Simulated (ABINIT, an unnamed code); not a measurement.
# How the form of the self-energy moves the gap of SnS2 (Berndtite-2T), part 2 of 2

How much does the gap of SnS2 (Berndtite-2T) depend on the approximation to the self-energy?

ABINIT 10.8.3; PBE and many-body steps on it, plane waves. Known limits of the many-body steps: not at the basis limit; no spin-orbit coupling; coarse k mesh.

So far. Step 4 (G0W0, Godby-Needs plasmon pole): The gap on the mesh goes from 1.73 eV to 2.75 eV, a correction of +1.02 eV. Step 5 (G0W0, Engel-Farid plasmon pole): Against G0W0 in ABINIT (3×3×4 mesh, 193 bands, screening to 176.9 eV, Godby-Needs plasmon pole), the gap moves by +0.008 eV.

The database entry behind the starting cell differs from later determinations by our own check (c about 0.5 % short), so it need not match the best structure at ambient conditions.

**6. G0W0, von der Linden-Horsch plasmon pole**

Level of this step: G0W0 on PBE, plane waves, norm-conserving pseudopotentials (ABINIT).

Contents of run.abi:

```
acell 3*1.0 Angstrom
rprim 
  3.639000000016 -0.000000000004 0.000000000000
  -1.819500000005 3.151466444388 0.000000000000
  0.000000000000 0.000000000000 5.868000000000
ntypat 2
znucl 50 16
natom 3
typat 1 2 2
xred 
  0.000000000000 0.000000000000 0.000000000000
  0.333333333333 0.666666666667 0.250000000000
  0.666666666667 0.333333333333 0.750000000000
pp_dirpath "pseudos"
pseudos "Sn.upf, S.upf"
ecut 38
ngkpt 3 3 4
nshiftk 1
shiftk 0 0 0
kptopt 1
chksymbreak 0
istwfk *1
occopt 1
irdwfk 1
optdriver 4
nband 193
gwcalctyp 0
ecutsigx 38
symsigma 1
nkptgw 2
kptgw 
  0.0000000000 0.0000000000 0.0000000000
  -0.3333333333 0.0000000000 0.2500000000
bdgw 
  15 19
  16 19
ecuteps 6.5
irdscr 1
ppmodel 3
indata_prefix "in"
outdata_prefix "out"
tmpdata_prefix "tmp"
```

Command:

```
$ OMP_NUM_THREADS=1 mpirun -n 8 abinit run.abi > log
```

Output:

```text
.Version 10.8.3 of ABINIT. v10.8.2 released Aug 2026.

 Symmetries : space group P-3 m 1 (#164); Bravais hP (primitive hexag.)
[... echo of the input left out ...]
== DATASET  1 ==================================================================
-   mpi_nproc: 8, omp_nthreads: 1 (-1 if OMP is not activated)

--- !DatasetInfo
iteration_state: {dtset: 1, }
dimensions: {natom: 3, nkpt: 10, mband: 193, nsppol: 1, nspinor: 1, nspden: 1, mpw: 5155, }
cutoff_energies: {ecut:  38.0, pawecutdg:  -1.0, }
[...]
Band     E0 <VxcDFT>   SigX SigC(E0)      Z dSigC/dE  Sig(E)    E-E0       E
[...]
18   6.594 -12.705  -8.907  -3.680   0.853  -0.172 -12.604   0.100   6.694
       19   9.768 -11.195  -6.414  -4.672   0.860  -0.163 -11.101   0.094   9.862

== END DATASET(S) ==============================================================
================================================================================

 -outvars: echo values of variables after computation  --------
           etotal      0.0000000000E+00
            nband         193
             nkpt          10
          spgroup         164
 [... the other variables as echoed above ...]

 Calculation completed.
```

This step gave:

- G0W0 gap on the points computed: 2.845 eV
- starting gap on the mesh: 1.733 eV
- k of the valence top: 0, 0, 0
- k of the conduction bottom: -0.3333, 0, 0.25
- least direct G0W0 gap on the computed points: 3.078 eV

Against G0W0 in ABINIT (3×3×4 mesh, 193 bands, screening to 176.9 eV, Godby-Needs plasmon pole), the gap moves by +0.095 eV.

**7. One-shot Hartree-Fock**

This step: one-shot Hartree-Fock on PBE, plane waves, norm-conserving pseudopotentials.

run.abi: that of step 6 with these lines changed.

```diff
@@ -25,4 +25,4 @@
 optdriver 4
-nband 193
-gwcalctyp 0
+nband 21
+gwcalctyp 5
 ecutsigx 38
@@ -36,5 +36,4 @@
   16 19
-ecuteps 6.5
-irdscr 1
-ppmodel 3
+ixc_sigma 40
+fftgw 31
 indata_prefix "in"
```

Output:

```text
.Version 10.8.3 of ABINIT. v10.8.2 released Aug 2026.

 Symmetries : space group P-3 m 1 (#164); Bravais hP (primitive hexag.)
[... echo of the input left out ...]
== DATASET  1 ==================================================================
-   mpi_nproc: 8, omp_nthreads: 1 (-1 if OMP is not activated)

--- !DatasetInfo
iteration_state: {dtset: 1, }
dimensions: {natom: 3, nkpt: 10, mband: 21, nsppol: 1, nspinor: 1, nspden: 1, mpw: 5155, }
cutoff_energies: {ecut:  38.0, pawecutdg:  -1.0, }
[...]
Band     E0 <VxcDFT>   SigX SigC(E0)      Z dSigC/dE  Sig(E)    E-E0       E
[...]
18   6.594 -12.705  -8.907   0.000   1.000   0.000  -8.907   3.798  10.392
       19   9.768 -11.195  -6.414   0.000   1.000   0.000  -6.414   4.781  14.549

== END DATASET(S) ==============================================================
================================================================================

 -outvars: echo values of variables after computation  --------
           etotal      0.0000000000E+00
            nband          21
             nkpt          10
          spgroup         164
 [... the other variables as echoed above ...]

 Calculation completed.
```

Numbers from this step:

```
quasiparticle gap on the points computed              : 7.653 eV
starting gap on the mesh                              : 1.733 eV
k of the valence top                                  : 0, 0, 0
k of the conduction bottom                            : -0.3333, 0, 0.25
least direct quasiparticle gap on the computed points : 8.068 eV
```

Against G0W0 in ABINIT (3×3×4 mesh, 193 bands, screening to 176.9 eV, Godby-Needs plasmon pole), the gap moves by +4.903 eV.

**8. Side by side**

| run | mesh | bands | screening cutoff (eV) | DFT gap (eV) | gap on the mesh (eV) | direct (eV) | ε∞ used |
| --- | --- | --- | --- | --- | --- | --- | --- |
| G0W0, Godby-Needs plasmon pole | 3×3×4 | 193 | 176.9 | 1.733 | 2.750 | 2.989 | 10.85 |
| G0W0, Engel-Farid plasmon pole | 3×3×4 | 193 | 176.9 | 1.733 | 2.758 | 2.956 | 10.85 |
| G0W0, von der Linden-Horsch plasmon pole | 3×3×4 | 193 | 176.9 | 1.733 | 2.845 | 3.078 | 10.85 |
| one-shot Hartree-Fock | 3×3×4 | - | - | 1.733 | 7.653 | 8.068 | - |

**9. What came out**

```yaml
g0w0_godby_needs_plasmon_pole: 2.750 eV
g0w0_engel_farid_plasmon_pole: 2.758 eV
g0w0_von_der_linden_horsch_plasmon_pole: 2.845 eV
one_shot_hartree_fock: 7.653 eV
known_limits: not at the basis limit; no spin-orbit coupling; coarse k mesh
```

In words: G0W0, Engel-Farid plasmon pole: +0.008 eV against G0W0, Godby-Needs plasmon pole. G0W0, von der Linden-Horsch plasmon pole: +0.095 eV against G0W0, Godby-Needs plasmon pole. One-shot Hartree-Fock: +4.903 eV against G0W0, Godby-Needs plasmon pole. Bare exchange alone opens the gap to 7.65 eV; against G0W0, correlation takes back 4.90 eV. Bands and cutoff are finite, so the gap is not at the basis limit. The miss can reach some tenths of an eV and take either sign; the mesh is an error of its own. In the G0W0 runs levels were corrected at 2 k points alone, so a gap called «on the mesh» is the least over those, and an edge elsewhere would be missed. A denser mesh or path gives a starting gap of 1.42 eV: the GW mesh misses a band edge, so its gaps are not the fundamental one. The 3×3×4 mesh is coarse for this cell, which bears on the long-range parts of exchange and screening. The many-body steps are scalar-relativistic: spin-orbit coupling is not in them.

[Paths, hosts, dates, memory and timing lines, banners, echoed tables and standing remarks are left out of the program output.]

[Logs are printed without paths, hosts, clocks, repeated set-up lines and the standing remarks that a program may print on its own settings, such as how far it seeks lower states.]

[Runs of the session that timed out or met a known fault of the program may be left out.]

[Hosts, paths, dates, database ids (printed as entryN), source tags and the programs' standing remarks are cut or masked in the printed files.]

[G0W0 gaps are taken among the corrected bands and points alone; a level outside them can change the order at an edge.]

[Where the unnamed code stands beside ABINIT at settings called matched, ABINIT's density can come from a denser mesh and the files from another edition; pairs whose starting gaps differed by over 0.03 eV were left out, so agreement reads better than it is.]
